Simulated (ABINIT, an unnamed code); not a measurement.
# Converging GW for SrClF (P4/nmm) in ABINIT

What does each rung of G0W0 on SrClF (P4/nmm) cost, and what does it buy?

Program: ABINIT 10.8.3. Level of theory: LDA and many-body steps on it, plane waves. Results are calculated unless marked as measured.

### Step 1. Starting point

The structure is tetragonal, space group P4/nmm (No. 129). The conventional cell has a = 4.126 Å, b = 4.126 Å, c = 6.958 Å, α = 90.00°, β = 90.00°, γ = 90.00°. Nearest to Sr lie 4 F at 2.49 Å and 6 Cl at 3.07 to 3.89 Å. Cl has 6 Sr at 3.07 to 3.89 Å nearest. Nearest to F lie 4 Sr at 2.49 Å. Farther neighbours and most contacts between anions are not listed.

The cell and positions come from the Crystallography Open Database and are kept as given unless a step says otherwise.

### Step 2. Empty states on the mesh, 4×4×2 mesh, 320 bands

This step: ABINIT 10.8.3; DFT, LDA, plane waves, norm-conserving pseudopotentials.

The sums over transitions need many empty states on a uniform mesh; this step solves for them.

Contents of run.abi:

```
acell 3*1.0 Angstrom
rprim 
  4.125900000000 0.000000000000 0.000000000000
  0.000000000000 4.125900000000 0.000000000000
  0.000000000000 0.000000000000 6.957900000000
ntypat 3
znucl 38 17 9
natom 6
typat 1 1 2 2 3 3
xred 
  0.500000000000 0.000000000000 0.201500000000
  0.000000000000 0.500000000000 0.798500000000
  0.500000000000 0.000000000000 0.642900000000
  0.000000000000 0.500000000000 0.357100000000
  0.000000000000 0.000000000000 0.000000000000
  0.500000000000 0.500000000000 0.000000000000
pp_dirpath "pseudos"
pseudos "Sr.upf, Cl.upf, F.upf"
ecut 36
ngkpt 4 4 2
nshiftk 1
shiftk 0 0 0
kptopt 1
chksymbreak 0
iscf -2
irdden 1
istwfk *1
nband 320
nbdbuf 28
tolwfr 1e-09
nstep 60
prtvol 0
indata_prefix "in"
outdata_prefix "out"
tmpdata_prefix "tmp"
```

Launch:

```console
> OMP_NUM_THREADS=1 mpirun -n 4 abinit run.abi > log
```

Numbers of over 12 decimals in the logs are rounded to 6 here.

Log:

```text
.Version 10.8.3 of ABINIT. v10.8.2 released Aug 2026.

 Symmetries : space group P4/n m m (#129); Bravais tP (primitive tetrag.)
[... echo of the input left out ...]
== DATASET  1 ==================================================================
-   mpi_nproc: 4, omp_nthreads: 1 (-1 if OMP is not activated)

--- !DatasetInfo
iteration_state: {dtset: 1, }
dimensions: {natom: 6, nkpt: 12, mband: 320, nsppol: 1, nspinor: 1, nspden: 1, mpw: 8295, }
cutoff_energies: {ecut:  36.0, pawecutdg:  -1.0, }
[...]
3.58183    3.58580    3.59926    3.61761    3.61761    3.61794    3.64021    3.67809
   3.70398    3.70407    3.70667    3.71892    3.72968    3.73715    3.74377    3.75721
 prteigrs : prtvol=0 or 1, do not print more k-points.

== END DATASET(S) ==============================================================
================================================================================

 -outvars: echo values of variables after computation  --------
            nband         320
             nkpt          12
          spgroup         129
 [... the other variables as echoed above ...]

 Calculation completed.
```

Run time: 8.9 min. Hardware: 4 MPI ranks of Arm Neoverse V1, shared host; peak memory 0.81 GiB; 36 min of CPU time.

Numbers from this step:

| Item | Value |
| --- | --- |
| gap | 5.614 eV |
| k of the valence top | 0, 0, 0 |
| k of the conduction bottom | 0, 0, 0 |
| least direct gap | 5.614 eV |
| k points computed | 12 |
| lowest point of the top converged band, above the valence top | 91.2569 eV |

On this mesh the gap is 5.614 eV.

The density comes from a self-consistent run that is not shown.

### Step 3. Screening, 4×4×2 mesh, 57 bands, screening to 76.2 eV

The RPA dielectric matrix is built and inverted for each q.

This step: RPA screening on LDA, plane waves, norm-conserving pseudopotentials.

run.abi: that of step 2 with these lines changed.

```diff
@@ -24,10 +24,11 @@
 chksymbreak 0
-iscf -2
-irdden 1
 istwfk *1
-nband 320
-nbdbuf 28
-tolwfr 1e-09
-nstep 60
-prtvol 0
+occopt 1
+irdwfk 1
+optdriver 3
+nband 57
+ecuteps 2.8
+inclvkb 2
+awtr 1
+symchi 1
 indata_prefix "in"
```

Log:

```text
.Version 10.8.3 of ABINIT. v10.8.2 released Aug 2026.

 Symmetries : space group P4/n m m (#129); Bravais tP (primitive tetrag.)
[... echo of the input left out ...]
== DATASET  1 ==================================================================
-   mpi_nproc: 4, omp_nthreads: 1 (-1 if OMP is not activated)

--- !DatasetInfo
iteration_state: {dtset: 1, }
dimensions: {natom: 6, nkpt: 12, mband: 57, nsppol: 1, nspinor: 1, nspden: 1, mpw: 8295, }
cutoff_energies: {ecut:  36.0, pawecutdg:  -1.0, }
electrons: {nelect:   4.80000000E+01, charge:   0.00000000E+00, occopt:   1.00000000E+00, tsmear:   1.00000000E-02, }

 SCREENING: Calculation of the susceptibility and dielectric matrices

 Based on a program developped by R.W. Godby, V. Olevano, G. Onida, and L. Reining.
 Incorporated in ABINIT by V. Olevano, G.-M. Rignanese, and M. Torrent.
.Using double precision arithmetic ; gwpc =  8

[... cell and pseudopotentials left out ...]
--------------------------------------------------------------------------------

 ==== K-mesh for the wavefunctions ====
 Number of points in the irreducible wedge :    12
[... list of points left out ...]
 Together with 16 symmetry operations and time-reversal symmetry
 yields    32 points in the full Brillouin Zone.

 ==== Q-mesh for the screening function ====
 Number of points in the irreducible wedge :    12
[... list of points left out ...]
 Together with 16 symmetry operations and time-reversal symmetry
 yields    32 points in the full Brillouin Zone.

 setmesh: FFT mesh size selected  =    30x   30x   45
          total number of points  =        40500

 vcoul_init : cutoff-mode = AUXILIARY_FUNCTION
 q-points for optical limit:   1
     1)      0.000010    0.000020    0.000030

- screening: taking advantage of time-reversal symmetry
- Maximum band index for partially occupied states nbvw = 24
- Remaining bands to be divided among processors   nbcw = 33
- Number of bands treated by each node ~8

 Number of electrons calculated from density =   48.0000; Expected =   48.0000
 average of density, n =  0.060052
 r_s =    1.5841
 omega_plasma =   23.6385 [eV]

 calculating chi0 at frequencies [eV] :
  1    0.000000E+00    0.000000E+00
  2    0.000000E+00    2.363851E+01

--------------------------------------------------------------------------------
  q-point number  1        q = ( 0.000000, 0.000000, 0.000000) [r.l.u.]
--------------------------------------------------------------------------------
[... chi0 elements left out ...]
 For q-point:  0.000010 0.000020 0.000030
  dielectric constant =   2.8031
  dielectric constant without local fields =   3.1971

  Average fulfillment of the sum rule on Im[epsilon] for q-point    1 :     36.57  [%]
[... wings left out ...]
  q-point number  2        q = ( 0.250000, 0.000000, 0.000000) [r.l.u.]
--------------------------------------------------------------------------------
[... chi0 elements left out ...]
  Average fulfillment of the sum rule on Im[epsilon] for q-point    2 :     50.44  [%]

 [... 10 further q-points ...]
```

Elapsed: 62 s, on 4 MPI ranks; peak memory 1.6 GiB; 4.1 min of CPU time.

This step gave:

| Property | Result |
| --- | --- |
| ε∞ with local fields, on this mesh, along the program's q direction | 2.803 |
| the same without local fields | 3.197 |
| plasma frequency | 23.64 eV |
| plane waves in the screening matrix | 177 |

Local fields lower ε∞ by 12 %. On a Γ-centred mesh this coarse the value itself is usually too large, while a short band sum pulls it down.

### Step 4. 57 bands, 76.2 eV

The self-energy is evaluated for the states that the input lists, and the levels follow from it, in one-shot runs by the linearised quasiparticle equation.

This step: G0W0 on LDA, plane waves, norm-conserving pseudopotentials.

run.abi: that of step 3 with these lines changed.

```diff
@@ -27,8 +27,15 @@
 irdwfk 1
-optdriver 3
+optdriver 4
 nband 57
+gwcalctyp 0
+ecutsigx 36
+symsigma 1
+nkptgw 1
+kptgw 
+  0.0000000000 0.0000000000 0.0000000000
+bdgw 
+  23 26
 ecuteps 2.8
-inclvkb 2
-awtr 1
-symchi 1
+irdscr 1
+ppmodel 1
 indata_prefix "in"
```

Log:

```text
.Version 10.8.3 of ABINIT. v10.8.2 released Aug 2026.

 Symmetries : space group P4/n m m (#129); Bravais tP (primitive tetrag.)
[... echo of the input left out ...]
== DATASET  1 ==================================================================
-   mpi_nproc: 4, omp_nthreads: 1 (-1 if OMP is not activated)

--- !DatasetInfo
iteration_state: {dtset: 1, }
dimensions: {natom: 6, nkpt: 12, mband: 57, nsppol: 1, nspinor: 1, nspden: 1, mpw: 8295, }
cutoff_energies: {ecut:  36.0, pawecutdg:  -1.0, }
electrons: {nelect:   4.80000000E+01, charge:   0.00000000E+00, occopt:   1.00000000E+00, tsmear:   1.00000000E-02, }

 SIGMA: Calculation of the GW corrections

 Based on a program developped by R.W. Godby, V. Olevano, G. Onida, and L. Reining.
 Incorporated in ABINIT by V. Olevano, G.-M. Rignanese, and M. Torrent.
.Using double precision arithmetic ; gwpc =  8

[... cell and pseudopotentials left out ...]
--------------------------------------------------------------------------------

 ==== K-mesh for the wavefunctions ====
 Number of points in the irreducible wedge :    12
[... list of points left out ...]
 Together with 16 symmetry operations and time-reversal symmetry
 yields    32 points in the full Brillouin Zone.

 ==== Q-mesh for screening function ====
 Number of points in the irreducible wedge :    12
[... list of points left out ...]
 Together with 16 symmetry operations and time-reversal symmetry
 yields    32 points in the full Brillouin Zone.

 vcoul_init : cutoff-mode = AUXILIARY_FUNCTION
 q-points for optical limit:   1
     1)      0.000010    0.000020    0.000030
 setmesh: FFT mesh size selected  =    48x   48x   75
          total number of points  =       172800

 Number of electrons calculated from density =   48.0000; Expected =   48.0000
 average of density, n =  0.060052
 r_s =    1.5841
 omega_plasma =   23.6385 [eV]

 === KS Band Gaps ===
  >>>> For spin  1
   Minimum direct gap =   5.6138 [eV], located at k-point      :   0.0000  0.0000  0.0000
   Fundamental gap    =   5.6138 [eV], Top of valence bands at :   0.0000  0.0000  0.0000
                                       Bottom of conduction at :   0.0000  0.0000  0.0000
 SIGMA fundamental parameters:
 PLASMON POLE MODEL  1
 number of plane-waves for SigmaX                 8295
 number of plane-waves for SigmaC and W            177
 number of plane-waves for wavefunctions          8295
 number of bands                                    57
 number of independent spin polarizations            1
 number of spinorial components                      1
 number of k-points in IBZ                          12
 number of q-points in IBZ                          12
 number of symmetry operations                      16
 number of k-points in BZ                           32
 number of q-points in BZ                           32
 number of frequencies for dSigma/dE                 9
 frequency step for dSigma/dE [eV]                0.25
 number of omega for Sigma on real axis              0
 max omega for Sigma on real axis  [eV]           0.00
 zcut for avoiding poles [eV]                     0.10

 EPSILON^-1 parameters (SCR file):
 dimension of the eps^-1 matrix on file            177
 dimension of the eps^-1 matrix used               177
 number of plane-waves for wavefunctions          8295
 number of bands                                    57
 number of q-points in IBZ                          12
 number of frequencies                               2
 number of real frequencies                          1
 number of imag frequencies                          1

 matrix elements of self-energy operator (all in [eV])

 Perturbative Calculation

--- !SelfEnergy_ee
iteration_state: {dtset: 1, }
kpoint     : [   0.000,    0.000,    0.000, ]
spin       : 1
KS_gap     :    5.614
QP_gap     :    8.931
Delta_QP_KS:    3.317
data: !SigmaeeData |
     Band     E0 <VxcDFT>   SigX SigC(E0)      Z dSigC/dE  Sig(E)    E-E0       E
       23   2.589 -14.696 -19.172   3.152   0.823  -0.215 -15.786  -1.090   1.499
       24   2.589 -14.696 -19.172   3.152   0.823  -0.215 -15.786  -1.090   1.499
       25   8.203  -9.633  -4.648  -2.437   0.874  -0.144  -7.406   2.227  10.430
       26   8.355 -10.055  -5.068  -2.731   0.871  -0.148  -8.090   1.965  10.320

== END DATASET(S) ==============================================================
================================================================================

 -outvars: echo values of variables after computation  --------
           etotal      0.0000000000E+00
            nband          57
             nkpt          12
          spgroup         129
 [... the other variables as echoed above ...]

 Calculation completed.
```

Run time: 6.4 s. Hardware: 4 MPI ranks; peak memory 1.1 GiB; 25 s of CPU time.

Numbers from this step:

| Property | Result |
| --- | --- |
| G0W0 gap on the points computed | 8.821 eV |
| starting gap on the mesh | 5.614 eV |
| k of the valence top | 0, 0, 0 |
| k of the conduction bottom | 0, 0, 0 |
| Z at the valence top | 0.823 |
| Z at the conduction bottom | 0.871 |
| least direct G0W0 gap on the computed points | 8.821 eV |

The gap on the mesh goes from 5.61 eV to 8.82 eV, a correction of +3.21 eV.

### Step 5. Screening, 4×4×2 mesh, 133 bands, screening to 141.5 eV

This step: RPA screening on LDA, plane waves, norm-conserving pseudopotentials.

run.abi: that of step 4 with these lines changed.

```diff
@@ -27,15 +27,8 @@
 irdwfk 1
-optdriver 4
-nband 57
-gwcalctyp 0
-ecutsigx 36
-symsigma 1
-nkptgw 1
-kptgw 
-  0.0000000000 0.0000000000 0.0000000000
-bdgw 
-  23 26
-ecuteps 2.8
-irdscr 1
-ppmodel 1
+optdriver 3
+nband 133
+ecuteps 5.2
+inclvkb 2
+awtr 1
+symchi 1
 indata_prefix "in"
```

Log:

```text
.Version 10.8.3 of ABINIT. v10.8.2 released Aug 2026.

 Symmetries : space group P4/n m m (#129); Bravais tP (primitive tetrag.)
[... echo of the input left out ...]
== DATASET  1 ==================================================================
-   mpi_nproc: 4, omp_nthreads: 1 (-1 if OMP is not activated)

--- !DatasetInfo
iteration_state: {dtset: 1, }
dimensions: {natom: 6, nkpt: 12, mband: 133, nsppol: 1, nspinor: 1, nspden: 1, mpw: 8295, }
cutoff_energies: {ecut:  36.0, pawecutdg:  -1.0, }
electrons: {nelect:   4.80000000E+01, charge:   0.00000000E+00, occopt:   1.00000000E+00, tsmear:   1.00000000E-02, }

 SCREENING: Calculation of the susceptibility and dielectric matrices

 Based on a program developped by R.W. Godby, V. Olevano, G. Onida, and L. Reining.
 Incorporated in ABINIT by V. Olevano, G.-M. Rignanese, and M. Torrent.
.Using double precision arithmetic ; gwpc =  8

[... cell and pseudopotentials left out ...]
--------------------------------------------------------------------------------

 ==== K-mesh for the wavefunctions ====
 Number of points in the irreducible wedge :    12
[... list of points left out ...]
 Together with 16 symmetry operations and time-reversal symmetry
 yields    32 points in the full Brillouin Zone.

 ==== Q-mesh for the screening function ====
 Number of points in the irreducible wedge :    12
[... list of points left out ...]
 Together with 16 symmetry operations and time-reversal symmetry
 yields    32 points in the full Brillouin Zone.

 setmesh: FFT mesh size selected  =    30x   30x   50
          total number of points  =        45000

 vcoul_init : cutoff-mode = AUXILIARY_FUNCTION
 q-points for optical limit:   1
     1)      0.000010    0.000020    0.000030

- screening: taking advantage of time-reversal symmetry
- Maximum band index for partially occupied states nbvw = 24
- Remaining bands to be divided among processors   nbcw = 109
- Number of bands treated by each node ~27

 Number of electrons calculated from density =   48.0000; Expected =   48.0000
 average of density, n =  0.060052
 r_s =    1.5841
 omega_plasma =   23.6385 [eV]

 calculating chi0 at frequencies [eV] :
  1    0.000000E+00    0.000000E+00
  2    0.000000E+00    2.363851E+01

--------------------------------------------------------------------------------
  q-point number  1        q = ( 0.000000, 0.000000, 0.000000) [r.l.u.]
--------------------------------------------------------------------------------
[... chi0 elements left out ...]
 For q-point:  0.000010 0.000020 0.000030
  dielectric constant =   2.8507
  dielectric constant without local fields =   3.2595

  Average fulfillment of the sum rule on Im[epsilon] for q-point    1 :     60.80  [%]
[... wings left out ...]
  q-point number  2        q = ( 0.250000, 0.000000, 0.000000) [r.l.u.]
--------------------------------------------------------------------------------
[... chi0 elements left out ...]
  Average fulfillment of the sum rule on Im[epsilon] for q-point    2 :     68.77  [%]

 [... 10 further q-points ...]
```

It took 4 min on 4 MPI ranks; peak memory 2.5 GiB.

This step gave:

```
ε∞ with local fields, on this mesh, along the program's q direction : 2.851
the same without local fields                                       : 3.260
plasma frequency                                                    : 23.64 eV
plane waves in the screening matrix                                 : 437
```

[end of part 1 of 2]

[Paths, hosts, dates, memory and timing lines, banners, echoed tables and standing remarks are left out of the program output.]

[Logs are printed without paths, hosts, clocks, repeated set-up lines and the standing remarks that a program may print on its own settings, such as how far it seeks lower states.]

[Runs of the session that timed out or met a known fault of the program may be left out.]

[Hosts, paths, dates, database ids (printed as entryN), source tags and the programs' standing remarks are cut or masked in the printed files.]

[G0W0 gaps are taken among the corrected bands and points alone; a level outside them can change the order at an edge.]

[Where the unnamed code stands beside ABINIT at settings called matched, ABINIT's density can come from a denser mesh and the files from another edition; pairs whose starting gaps differed by over 0.03 eV were left out, so agreement reads better than it is.]
